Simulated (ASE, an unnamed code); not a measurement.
**Bare MgSe nanocube (64 atoms): geometry optimisation**

Aim: bring bare MgSe nanocube (64 atoms) to a nearby minimum of the energy and see what moves.

Method: Kohn-Sham DFT, PBE, PAW (set soft_2, large core), plane waves, in the unnamed code.

The database entry behind the starting cell differs from later determinations by our own check (0.1 to 0.3 % short, probably kX units), so it need not match the best structure at ambient conditions.

**1. The starting structure**

The cell holds 64 atoms: 32 Se and 32 Mg. Its edges and angles: a = 20.177 Å, b = 20.177 Å, c = 20.177 Å, α = 90.0°, β = 90.0°, γ = 90.0°. It derives from MgSe (rock-salt). Block of 4 x 4 x 4 atoms cut along {100} from rock-salt MgSe (a = 5.451 Å), 12 Å of vacuum; not relaxed, displaced by a Gaussian of 0.02 Å. Vacuum lies along a, b and c.

**2. Single point at the start**

A single point comes first, to see the forces before anything moves.

Input file input.yaml:

```yaml
crystal:
  lattice:
    - [20.1765, 0.0, 0.0]
    - [0.0, 20.1765, 0.0]
    - [0.0, 0.0, 20.1765]
  atoms:
    - { symbol: Se, position: [0.29715, 0.29847, 0.29788] }
    - { symbol: Se, position: [0.29693, 0.29935, 0.56831] }
    - { symbol: Mg, position: [0.29776, 0.29786, 0.43238] }
    - { symbol: Mg, position: [0.29801, 0.29642, 0.70105] }
    - { symbol: Se, position: [0.29688, 0.56718, 0.29881] }
    - { symbol: Mg, position: [0.29674, 0.43161, 0.297] }
    - { symbol: Se, position: [0.2981, 0.43282, 0.43225] }
    - { symbol: Se, position: [0.29772, 0.56773, 0.56811] }
    - { symbol: Mg, position: [0.29782, 0.4306, 0.5679] }
    - { symbol: Mg, position: [0.29897, 0.5675, 0.43333] }
    - { symbol: Se, position: [0.29773, 0.43336, 0.70166] }
    - { symbol: Mg, position: [0.29676, 0.56788, 0.70414] }
    - { symbol: Mg, position: [0.29694, 0.70319, 0.29719] }
    - { symbol: Se, position: [0.29745, 0.70422, 0.4335] }
    - { symbol: Mg, position: [0.29654, 0.70262, 0.56886] }
    - { symbol: Se, position: [0.2971, 0.70325, 0.70237] }
    - { symbol: Mg, position: [0.4313, 0.29701, 0.29745] }
    - { symbol: Se, position: [0.56857, 0.29687, 0.29976] }
    - { symbol: Mg, position: [0.43316, 0.29801, 0.56687] }
    - { symbol: Se, position: [0.5672, 0.29745, 0.56749] }
    - { symbol: Mg, position: [0.56869, 0.29653, 0.43142] }
    - { symbol: Se, position: [0.43254, 0.29675, 0.43173] }
    - { symbol: Mg, position: [0.56723, 0.29598, 0.70505] }
    - { symbol: Se, position: [0.43098, 0.297, 0.70242] }
    - { symbol: Mg, position: [0.43306, 0.56683, 0.29686] }
    - { symbol: Se, position: [0.5673, 0.56943, 0.29626] }
    - { symbol: Mg, position: [0.56786, 0.43329, 0.29686] }
    - { symbol: Se, position: [0.43244, 0.43313, 0.29596] }
    - { symbol: Mg, position: [0.43146, 0.43228, 0.431] }
    - { symbol: Se, position: [0.56774, 0.43113, 0.43202] }
    - { symbol: Mg, position: [0.4342, 0.56541, 0.56871] }
    - { symbol: Se, position: [0.56615, 0.56636, 0.56804] }
    - { symbol: Mg, position: [0.56704, 0.433, 0.56695] }
    - { symbol: Se, position: [0.43294, 0.43222, 0.566] }
    - { symbol: Mg, position: [0.56723, 0.56633, 0.43167] }
    - { symbol: Se, position: [0.43325, 0.56721, 0.43291] }
    - { symbol: Mg, position: [0.43101, 0.43308, 0.70239] }
    - { symbol: Se, position: [0.56721, 0.43368, 0.70148] }
    - { symbol: Mg, position: [0.56778, 0.56729, 0.70052] }
    - { symbol: Se, position: [0.43156, 0.56808, 0.70311] }
    - { symbol: Mg, position: [0.56921, 0.70301, 0.29664] }
    - { symbol: Se, position: [0.43121, 0.70189, 0.29946] }
    - { symbol: Mg, position: [0.43257, 0.70161, 0.43265] }
    - { symbol: Se, position: [0.56897, 0.70336, 0.43105] }
    - { symbol: Mg, position: [0.56701, 0.70307, 0.56691] }
    - { symbol: Se, position: [0.43264, 0.7031, 0.56876] }
    - { symbol: Mg, position: [0.43308, 0.70238, 0.70289] }
    - { symbol: Se, position: [0.56849, 0.70411, 0.70208] }
    - { symbol: Mg, position: [0.70183, 0.29681, 0.29623] }
    - { symbol: Mg, position: [0.70118, 0.29841, 0.56759] }
    - { symbol: Se, position: [0.70166, 0.29617, 0.43264] }
    - { symbol: Se, position: [0.70274, 0.29789, 0.7031] }
    - { symbol: Mg, position: [0.7041, 0.56596, 0.29707] }
    - { symbol: Se, position: [0.70254, 0.43244, 0.29572] }
    - { symbol: Mg, position: [0.7037, 0.43376, 0.43297] }
    - { symbol: Mg, position: [0.703, 0.56778, 0.56651] }
    - { symbol: Se, position: [0.70188, 0.43365, 0.56788] }
    - { symbol: Se, position: [0.70309, 0.56817, 0.43342] }
    - { symbol: Mg, position: [0.70107, 0.43229, 0.70338] }
    - { symbol: Se, position: [0.70281, 0.56787, 0.70367] }
    - { symbol: Se, position: [0.70195, 0.70324, 0.30039] }
    - { symbol: Mg, position: [0.70264, 0.70301, 0.43281] }
    - { symbol: Se, position: [0.70182, 0.70291, 0.5694] }
    - { symbol: Mg, position: [0.70226, 0.70235, 0.70204] }
kpoints:
  mp_grid: { grid: [1, 1, 1] }
hamiltonian:
  xc: pbe
  pseudopotentials: { kind: paw, core: large }
scf:
  occupations: { method: fixed }
output:
  forces: true
  populations: intrinsic
  dos:
    method: { smearing: { sigma: 0.08 } }
    de: 0.1
    projected: { site_lists: { Mg: [Mg], Se: [Se] } }
  eigenvalues: true
```

Run with:

```sh
dft run input.yaml --threads 8 --pin off --max-ram 15872MiB --backend cpu --events-out ev --progress --plain --runs-dir out
```

Numbers of over 12 decimals in the logs are rounded to 6 here.

The log of the run:

```text
Engine: dft, aarch64-unknown-linux-gnu
Pseudopotentials: kind: paw
Pseudopotential: Se, paw, valence charge 6, recommended cutoff 420 eV (normal), Se.paw#standard-large-core
Pseudopotential: Mg, paw, valence charge 10, recommended cutoff 420 eV (normal), Mg.paw
Functional definition: PBE
  parameter kappa = 0.804
  parameter beta = 0.066725
  exchange = pbe_x(kappa = kappa, mu = beta*pi^2/3)
  correlation = pbe_c(beta = beta)
Crystal: 64 atoms, lattice volume = 8213.675 Å³
Basis set: ecut = 420 eV, 160467 PW (Γ), exchange–correlation on 270×270×270 points (8 copies of the dense FFT grid, shifted against one another)
Bands: 320, of which v1, the nominal top of the filled ones, is band 256 counted from 1 (255 counted from 0)
Symmetry: 1 space group operations
Space group: P1 (ITA 1), of the structure as read, at distance tolerance 2.0e-4 Å
k-points: 1
Non-local potential: Se, projectors of the file, l = 0: 2, l = 1: 2, l = 2: 2
Non-local potential: Mg, projectors of the file, l = 0: 3, l = 1: 2, l = 2: 1
PAW form: soft (Blöchl's): semilocal exchange-correlation on the pseudo side does not see the compensation charge
PAW one-centre angular grid: Se, 110 points (default); XC on 64 Gauss nodes
PAW one-centre angular grid: Mg, 110 points (default); XC on 64 Gauss nodes
Initial density: superposition of atomic densities (neutral atoms: chi_scale 0, normalization atom)
Initial wavefunctions: pseudopotential atomic-orbital guess
Functional: x = pbe(κ = 0.804, μ = 0.219515), c = pbe(β = 0.066725)
SCF iter   1: F=—  HF=-144144.466346 eV  |F-HF|=—  |Δ(HF+E_count)|=         —  Δρ=1.69e-2  dr2=7.34e1  ethr=3.10e-3  ⟨swp⟩=6.0  Hψ=1187  notcnv=0  defer=60
preconditioner: auto → Resta (q_TF=auto, 1.718 Å⁻¹)  ε∞=1.5  [insulator: Δε(μ)=3.041 eV  Ē_g=9.682 eV  n_scr=738 (ndim 8)  ℏωp=6.6 eV  f_vac=0.736  ε∞_Penn≈1.5  vacuum switching on, ρ_ref=6.8e-3 e/Å³]
SCF iter   2: F=—  HF=-144121.586821 eV  |F-HF|=—  |Δ(HF+E_count)|=    2.29e1  Δρ=6.19e-3  dr2=7.04e0  ethr=3.10e-3  ⟨swp⟩=5.0  Hψ=583  notcnv=0  defer=60
SCF iter   3: F=—  HF=-144121.107346 eV  |F-HF|=—  |Δ(HF+E_count)|=   4.79e-1  Δρ=3.55e-3  dr2=3.27e0  ethr=1.37e-3  ⟨swp⟩=4.0  Hψ=440  notcnv=0  defer=60
SCF iter   4: F=—  HF=-144120.786411 eV  |F-HF|=—  |Δ(HF+E_count)|=   3.21e-1  Δρ=1.69e-3  dr2=7.45e-1  ethr=6.39e-4  ⟨swp⟩=4.0  Hψ=462  notcnv=0  defer=61
SCF iter   5: F=—  HF=-144120.731025 eV  |F-HF|=—  |Δ(HF+E_count)|=   5.54e-2  Δρ=4.99e-4  dr2=3.96e-2  ethr=1.46e-4  ⟨swp⟩=3.0  Hψ=389  notcnv=0  defer=62
SCF iter   6: F=—  HF=-144120.739477 eV  |F-HF|=—  |Δ(HF+E_count)|=   8.45e-3  Δρ=1.58e-4  dr2=2.24e-3  ethr=7.73e-6  ⟨swp⟩=3.0  Hψ=467  notcnv=0  defer=62
SCF iter   7: F=—  HF=-144120.741330 eV  |F-HF|=—  |Δ(HF+E_count)|=   1.85e-3  Δρ=6.33e-5  dr2=4.45e-4  ethr=4.37e-7  ⟨swp⟩=3.0  Hψ=501  notcnv=0  defer=62
SCF iter   8: F=—  HF=-144120.741544 eV  |F-HF|=—  |Δ(HF+E_count)|=   2.14e-4  Δρ=1.51e-5  dr2=5.85e-5  ethr=8.70e-8  ⟨swp⟩=3.0  Hψ=477  notcnv=0  defer=62
SCF iter   9: F=—  HF=-144120.742703 eV  |F-HF|=—  |Δ(HF+E_count)|=   1.16e-3  Δρ=6.25e-6  dr2=8.52e-6  ethr=1.14e-8  ⟨swp⟩=2.0  Hψ=560  notcnv=0  defer=61
SCF iter  10: F=—  HF=-144120.742704 eV  |F-HF|=—  |Δ(HF+E_count)|=   6.19e-7  Δρ=2.78e-6  dr2=1.75e-6  ethr=1.66e-9  ⟨swp⟩=3.0  Hψ=444  notcnv=0  defer=61
SCF iter  11: F=—  HF=-144120.742704 eV  |F-HF|=—  |Δ(HF+E_count)|=   3.43e-7  Δρ=1.15e-6  dr2=1.52e-7  ethr=3.42e-10  ⟨swp⟩=3.0  Hψ=400  notcnv=0  defer=61
SCF iter  12: F=-144120.742704 eV  HF=-144120.742704 eV  |F-HF|=5.24e-10  |Δ(HF+E_count)|=   1.10e-7  Δρ=3.77e-7  dr2=2.06e-8  ethr=1.95e-11  ⟨swp⟩=31.0  Hψ=2995  notcnv=0
SCF 1 converged in 12 iterations: F = -144120.742704 eV  dr2 = 2.06e-8
  greatest PAW one-centre occupation: 1.000 electrons in one spin orbital (limit 2), on the Mg atom at site 32 (counted from 0), in its partial waves of l = 0
SCF converged after 12 iterations
Free energy (F): -144120.742704 eV
Harris-Foulkes:  -144120.742704 eV  (|F-HF|=5.24e-10)
Internal energy: -144120.742704 eV  (E = F + TS)
E sigma→0 (E₀):  -144120.742704 eV
Fermi energy:    -2.753171 eV
--- Per-component energies (eV) ---
  E_band       = -15516.334856
  E_kinetic    = 5650.588900
  E_local      = -245154.870124  (includes V_loc(G=0)·N_el)
  E_nonlocal   = 4743.829340
  E_hartree    = 112132.426237
  E_xc         = -7030.851778
  E_vxc        = -3817.621016  (∫ρ·V_xc dr)
  E_paw        = -79909.252774  (= ΣΔE_a)
  E_vpaw       = -1203.121175  (= ΣTr[D̂ρ^β])
  E_aug_tail   = -0.000125  (compensation charges beyond the density's cutoff)
  E_ewald      = 65447.387620
  E_smearing   = -0.000000  (= −TS)
  E_closure    = 0.000000  (closes the sum)
  Σ components = -144120.742704   (vs F -144120.742704, Δ=0.00e0)
--- Forces (eV/Å), atoms counted from 1 ---
  atom   1  Se     0.02421652    -0.05096494    -0.00459697
  atom   2  Se    -0.35463217    -0.57165084    -0.01953406
  atom   3  Mg     0.74594137     0.77103630    -0.38571789
  atom   4  Mg     1.03203027     1.15835920    -0.98000225
  atom   5  Se    -0.31915784     0.13064386    -0.38927490
  atom   6  Mg     0.74630792    -0.27039485     0.76665189
  atom   7  Se    -0.69424194    -0.00916975     0.07293467
  atom   8  Se    -0.59009258    -0.14617276    -0.09119552
  atom   9  Mg     0.53622570     0.27203394    -0.01954251
  atom  10  Mg     0.47259624     0.14464831     0.00650044
  atom  11  Se    -0.41601750    -0.23281480     0.44682991
  atom  12  Mg     0.75411786     0.46823556    -0.84957039
  atom  13  Mg     1.09187282    -1.13323625     1.19157940
  atom  14  Se    -0.32145784     0.24567678    -0.16794226
[...]
atom  63  Se     0.39408319     0.32534795    -0.09902332
  atom  64  Mg    -1.09415609    -1.10324011    -0.99986171
  max |Σ_I F_I| component: 3.56e-5 eV/Å
--- Band table (eV) ---
  k-point 0: bands = ["-79.8200", "-79.7562", "-79.7240", "-79.6558", [... 304 levels ...], "1.8466", "1.8930", "1.9009", "1.9063", "1.9438", "2.0988", "2.1045", "2.1121", "2.1313", "2.2157", "2.2232", "2.2361"]
--- intrinsic populations: 64 sites ---
  site symbol       q [e]
     0     Se      7.2893
     1     Se      7.3634
     2     Mg      8.6172
[...]
63     Mg      8.6829
  spilling = 0.000000 (of n_electrons = 512.000000)
```

It took 49 s on 8 threads of Arm Neoverse V2, shared host; peak memory 7.1 GiB; 6.3 min of CPU time.

The program notes that potentials were chosen by core size.

Numbers from this run:

| Property | Result |
| --- | --- |
| free energy | -144120.7427 eV |
| free energy per atom | -2251.8866 eV/atom |
| SCF cycles | 12 |
| r.m.s. force component | 0.4757 eV/Å |
| longest force | 1.974 eV/Å |
| Fermi energy | -2.753 eV |
| gap (highest filled to lowest empty level) | 0.7507 eV |

The r.m.s. force component of 0.48 eV/Å sets the starting point.

Neighbours are counted within 3.18 Å (Mg-Se).

Length of the force by element and coordination:

| element | coordination | atoms | mean length of the force (eV/Å) | spread | least | most |
| --- | --- | --- | --- | --- | --- | --- |
| Mg | all | 32 | 0.909 | 0.498 | 0.100 | 1.97 |
| Mg | 3 | 4 | 1.89 | 0.0555 | 1.83 | 1.97 |
| Mg | 4 | 12 | 1.15 | 0.0764 | 1.06 | 1.31 |
| Mg | 5 | 12 | 0.567 | 0.0675 | 0.424 | 0.669 |
| Mg | 6 | 4 | 0.238 | 0.117 | 0.100 | 0.423 |
| Se | all | 32 | 0.487 | 0.215 | 0.0349 | 0.742 |
| Se | 3 | 4 | 0.148 | 0.0744 | 0.0566 | 0.260 |
| Se | 4 | 12 | 0.541 | 0.0948 | 0.427 | 0.693 |
| Se | 5 | 12 | 0.658 | 0.0431 | 0.579 | 0.742 |
| Se | 6 | 4 | 0.157 | 0.102 | 0.0349 | 0.316 |

**3. Relaxation**

The atoms are relaxed in the fixed cell, aiming at the force tolerance of the input.

input.yaml, the sections that differ from step 2:

```yaml
output:
  forces: true
relax:
  f_tol: 0.03
  max_steps: 133
# crystal, kpoints, hamiltonian, scf: as in step 2
```

The log of the run:

```text
[...]
Crystal: 64 atoms, lattice volume = 8213.675 Å³
Basis set: ecut = 420 eV, 160467 PW (Γ), exchange–correlation on 270×270×270 points (8 copies of the dense FFT grid, shifted against one another)
Bands: 320, of which v1, the nominal top of the filled ones, is band 256 counted from 1 (255 counted from 0)
Symmetry: 1 space group operations
[...]
k-points: 1
[...]
SCF iter   1: F=—  HF=-144144.446616 eV  |F-HF|=—  |Δ(HF+E_count)|=         —  Δρ=1.69e-2  dr2=7.34e1  ethr=3.10e-3  ⟨swp⟩=6.0  Hψ=1109  notcnv=0  defer=60
[...]
SCF iter   9: F=-144120.742701 eV  HF=-144120.742703 eV  |F-HF|=1.71e-6  |Δ(HF+E_count)|=   9.17e-7  Δρ=5.13e-6  dr2=5.47e-6  ethr=4.39e-9  ⟨swp⟩=6.0  Hψ=996  notcnv=0
SCF 1 converged in 9 iterations: F = -144120.742701 eV  dr2 = 5.47e-6
[...]
relax step   1: F+E_penalty+E_count = -144120.74270126 eV  Δ(F+E_penalty+E_count) = +0.000e0 eV  max|allowed force component| = 1.192e0 eV/Å  Δτ_max = 0.0000 Å  (9 SCF iters, dr2 threshold 2.25e-5 eV, accepted)
[...]
relax step   2: F+E_penalty+E_count = -144124.39945921 eV  Δ(F+E_penalty+E_count) = -3.657e0 eV  max|allowed force component| = 9.243e-1 eV/Å  Δτ_max = 0.1949 Å  (7 SCF iters, dr2 threshold 8.88e-5 eV, accepted)
[...]
relax step   3: F+E_penalty+E_count = -144126.47271016 eV  Δ(F+E_penalty+E_count) = -2.073e0 eV  max|allowed force component| = 5.884e-1 eV/Å  Δτ_max = 0.1909 Å  (6 SCF iters, dr2 threshold 5.34e-5 eV, accepted)
relax step   4: F+E_penalty+E_count = -144127.82354012 eV  Δ(F+E_penalty+E_count) = -1.351e0 eV  max|allowed force component| = 3.266e-1 eV/Å  Δτ_max = 0.2000 Å  (6 SCF iters, dr2 threshold 1.00e-4 eV, accepted)
relax step   5: F+E_penalty+E_count = -144128.16054512 eV  Δ(F+E_penalty+E_count) = -3.370e-1 eV  max|allowed force component| = 1.766e-1 eV/Å  Δτ_max = 0.1793 Å  (6 SCF iters, dr2 threshold 3.29e-5 eV, accepted)
relax step   6: F+E_penalty+E_count = -144128.20070006 eV  Δ(F+E_penalty+E_count) = -4.015e-2 eV  max|allowed force component| = 9.124e-3 eV/Å  Δτ_max = 0.0198 Å  (6 SCF iters, dr2 threshold 9.12e-6 eV, accepted)
[...]
relax step   7: F+E_penalty+E_count = -144128.20070139 eV  Δ(F+E_penalty+E_count) = -1.327e-6 eV  max|allowed force component| = 8.960e-3 eV/Å  Δτ_max = 0.0000 Å  (3 SCF iters, accepted)
SCF converged after 3 iterations
Free energy (F): -144128.200701 eV
[...]
Internal energy: -144128.200701 eV  (E = F + TS)
E sigma→0 (E₀):  -144128.200701 eV
Fermi energy:    -3.612880 eV
[...]
--- Forces (eV/Å), atoms counted from 1 ---
  atom   1  Se     0.00053084     0.00077549     0.00092944
  atom   2  Se    -0.00155114    -0.00487951     0.00058976
  atom   3  Mg     0.00025989    -0.00036674    -0.00728046
  atom   4  Mg    -0.00396769    -0.00554017     0.00428983
  atom   5  Se    -0.00318073     0.00293486    -0.00502965
  atom   6  Mg     0.00123549    -0.00757385    -0.00007796
  atom   7  Se    -0.00394595     0.00309243     0.00479649
  atom   8  Se    -0.00290106    -0.00112682    -0.00236593
  atom   9  Mg    -0.00842646     0.00005775     0.00057565
  atom  10  Mg    -0.00612807     0.00074140    -0.00160933
  atom  11  Se    -0.00345457    -0.00324714     0.00368044
  atom  12  Mg     0.00089166     0.00896025    -0.00109284
  atom  13  Mg    -0.00673594     0.00636803    -0.00601498
  atom  14  Se    -0.00589299     0.00421753    -0.00334100
[...]
atom  63  Se     0.00334132     0.00301366     0.00170075
  atom  64  Mg     0.00615247     0.00532680     0.00525239
  max |Σ_I F_I| component: 4.47e-5 eV/Å
--- Relaxed structure (7 steps of the walk, 7 accepted, 0 SCFs on fresh bases) ---
  F+E_penalty+E_count = -144128.20070139 eV   max|allowed force component| = 8.960e-3 eV/Å
  atoms:
    - { symbol: Se, position: [0.300582, 0.300834, 0.300513] }
    - { symbol: Se, position: [0.294592, 0.295016, 0.561768] }
    - { symbol: Mg, position: [0.310357, 0.310614, 0.428257] }
    - { symbol: Mg, position: [0.318836, 0.319076, 0.680935] }
[...]
- { symbol: Mg, position: [0.680936, 0.680922, 0.681172] }
```

Run time: 2.2 min. Hardware: 8 threads; peak memory 6.6 GiB; 17 min of CPU time.

Relaxation path:

| step | energy less that of the first step (eV) | largest force component (eV/Å) |
| --- | --- | --- |
| 1 | 0.0000 | 1.1919 |
| 2 | -3.6568 | 0.9243 |
| 3 | -5.7300 | 0.5884 |
| 4 | -7.0808 | 0.3266 |
| 5 | -7.4178 | 0.1766 |
| 6 | -7.4580 | 0.0091 |
| 7 | -7.4580 | 0.0090 |

The atoms that moved most (Å):

| atom | dx | dy | dz | length |
| --- | --- | --- | --- | --- |
| Mg13 | 0.448 | -0.445 | 0.442 | 0.771 |
| Mg49 | -0.422 | 0.450 | 0.460 | 0.770 |
| Mg4 | 0.420 | 0.457 | -0.406 | 0.742 |
| Mg64 | -0.430 | -0.432 | -0.421 | 0.741 |
| Mg23 | 0.085 | 0.292 | -0.314 | 0.437 |
| Mg53 | -0.293 | 0.116 | 0.273 | 0.417 |
| Mg12 | 0.275 | 0.076 | -0.294 | 0.410 |
| Mg41 | 0.052 | -0.270 | 0.282 | 0.394 |

The relaxation changed the energy by -117 meV/atom, and atoms moved by 0.29 Å r.m.s., 0.77 Å at most.

**4. Local order after relaxation**

Bonds before and after, by the cutoffs listed below:

| pair | bonds before | bonds after | mean before (Å) | mean after (Å) | spread before (Å) | spread after (Å) |
| --- | --- | --- | --- | --- | --- | --- |
| Mg-Se | 144 | 144 | 2.726 | 2.676 | 0.027 | 0.088 |

Normalised to the volume that the atoms fill. g(r), total and by pair (bins of 0.1 Å):

| r (Å) | total | Mg-Mg | Mg-Se | Se-Se |
| --- | --- | --- | --- | --- |
| 2.45 | 0.00 | 0.00 | 0.00 | 0.00 |
| 2.55 | 3.29 | 0.00 | 6.58 | 0.00 |
| 2.65 | 1.41 | 0.00 | 2.82 | 0.00 |
| 2.75 | 3.76 | 0.00 | 7.51 | 0.00 |
| 2.85 | 0.68 | 0.00 | 1.35 | 0.00 |
| 2.95 | 0.00 | 0.00 | 0.00 | 0.00 |
| 3.05 | 0.00 | 0.00 | 0.00 | 0.00 |
| 3.15 | 0.54 | 2.14 | 0.00 | 0.00 |
| 3.25 | 0.00 | 0.00 | 0.00 | 0.00 |
| 3.35 | 0.95 | 3.79 | 0.00 | 0.00 |
| 3.45 | 0.00 | 0.00 | 0.00 | 0.00 |
| 3.55 | 0.63 | 1.69 | 0.00 | 0.84 |
| 3.65 | 0.20 | 0.00 | 0.00 | 0.80 |
| 3.75 | 1.54 | 6.14 | 0.00 | 0.00 |
| 3.85 | 1.04 | 0.00 | 0.00 | 4.15 |
| 3.95 | 0.93 | 0.68 | 0.00 | 3.04 |
| 4.05 | 0.93 | 0.67 | 0.22 | 2.63 |
| 4.15 | 0.00 | 0.00 | 0.00 | 0.00 |
| 4.25 | 0.30 | 0.00 | 0.00 | 1.21 |
| 4.35 | 0.00 | 0.00 | 0.00 | 0.00 |
| 4.45 | 0.00 | 0.00 | 0.00 | 0.00 |
| 4.55 | 0.61 | 0.00 | 1.22 | 0.00 |
| 4.65 | 0.49 | 0.00 | 0.99 | 0.00 |
| 4.75 | 1.05 | 0.00 | 2.10 | 0.00 |
| 4.85 | 0.00 | 0.00 | 0.00 | 0.00 |
| 4.95 | 0.00 | 0.00 | 0.00 | 0.00 |
| 5.05 | 0.00 | 0.00 | 0.00 | 0.00 |
| 5.15 | 0.21 | 0.82 | 0.00 | 0.00 |
| 5.25 | 0.59 | 1.58 | 0.00 | 0.78 |
| 5.35 | 0.19 | 0.75 | 0.00 | 0.00 |
| 5.45 | 0.62 | 0.00 | 0.51 | 1.47 |
| 5.55 | 0.28 | 0.00 | 0.21 | 0.70 |
| 5.65 | 0.00 | 0.00 | 0.00 | 0.00 |
| 5.75 | 0.98 | 0.00 | 1.95 | 0.00 |
| 5.85 | 0.00 | 0.00 | 0.00 | 0.00 |
| 5.95 | 0.77 | 0.60 | 1.23 | 0.00 |
| 6.05 | 0.30 | 0.00 | 0.59 | 0.00 |
| 6.15 | 0.85 | 0.00 | 1.70 | 0.00 |
| 6.25 | 0.82 | 1.10 | 1.10 | 0.00 |
| 6.35 | 0.13 | 0.53 | 0.00 | 0.00 |
| 6.45 | 0.26 | 1.05 | 0.00 | 0.00 |
| 6.55 | 0.38 | 1.00 | 0.00 | 0.50 |
| 6.65 | 0.49 | 0.48 | 0.00 | 1.48 |
| 6.75 | 0.23 | 0.00 | 0.00 | 0.94 |

Bonds by pair of elements; cutoffs follow the first minimum of g(r), held within bounds set by covalent radii, and pairs that aren't listed don't count as bonded:

| pair A-B | cutoff (Å) | bonds | mean length (Å) | spread (Å) | shortest (Å) | B about A | A about B |
| --- | --- | --- | --- | --- | --- | --- | --- |
| Mg-Se | 3.23 | 144 | 2.68 | 0.088 | 2.50 | 4.5 | 4.5 |

How many atoms have how many bonded neighbours:

| element | mean | 3 | 4 | 5 | 6 |
| --- | --- | --- | --- | --- | --- |
| Mg | 4.5 | 4 | 12 | 12 | 4 |
| Se | 4.5 | 4 | 12 | 12 | 4 |

Bond angles, per cent of each kind in bins of 5°:

| angle (°) | Mg-Se-Mg | Se-Mg-Se |
| --- | --- | --- |
| 70–75 | 9.1 | 0.0 |
| 75–80 | 9.1 | 0.0 |
| 80–85 | 13.6 | 9.1 |
| 85–90 | 40.9 | 18.2 |
| 90–95 | 4.5 | 18.2 |
| 95–100 | 4.5 | 27.3 |
| 100–105 | 0.0 | 0.0 |
| 105–110 | 0.0 | 9.1 |
| 110–115 | 0.0 | 0.0 |
| 115–120 | 0.0 | 0.0 |
| 120–125 | 0.0 | 0.0 |
| 125–130 | 0.0 | 0.0 |
| 130–135 | 0.0 | 0.0 |
| 135–140 | 0.0 | 0.0 |
| 140–145 | 0.0 | 0.0 |
| 145–150 | 0.0 | 0.0 |
| 150–155 | 4.5 | 0.0 |
| 155–160 | 0.0 | 0.0 |
| 160–165 | 9.1 | 4.5 |
| 165–170 | 0.0 | 9.1 |
| 170–175 | 4.5 | 4.5 |

Bond angles (no mean is given where the spread exceeds 20°):

| angle | count | mean (°) | spread (°) |
| --- | --- | --- | --- |
| Mg-Se-Mg | 264 | - | - |
| Se-Mg-Se | 264 | - | - |

Bond length by coordination (bonds to H left out):

| element | coordination | atoms | mean bond length (Å) |
| --- | --- | --- | --- |
| Mg | 3 | 4 | 2.50 |
| Mg | 4 | 12 | 2.63 |
| Mg | 5 | 12 | 2.71 |
| Mg | 6 | 4 | 2.78 |
| Se | 3 | 4 | 2.59 |
| Se | 4 | 12 | 2.68 |
| Se | 5 | 12 | 2.69 |
| Se | 6 | 4 | 2.69 |

By these cutoffs 38 % of Mg atoms have 4 and as many 5 and 38 % of Se atoms have 4 and as many 5 bonded neighbours. Bonds at Se atoms with 3 neighbours average 2.59 Å, against 2.69 Å at those with 6.

[end of part 1 of 2]

[Logs are printed without paths, hosts, clocks, repeated set-up lines and the standing remarks that a program may print on its own settings, such as how far it seeks lower states.]

[Hosts, paths, dates, database ids (printed as entryN), source tags and the programs' standing remarks are cut or masked in the printed files.]
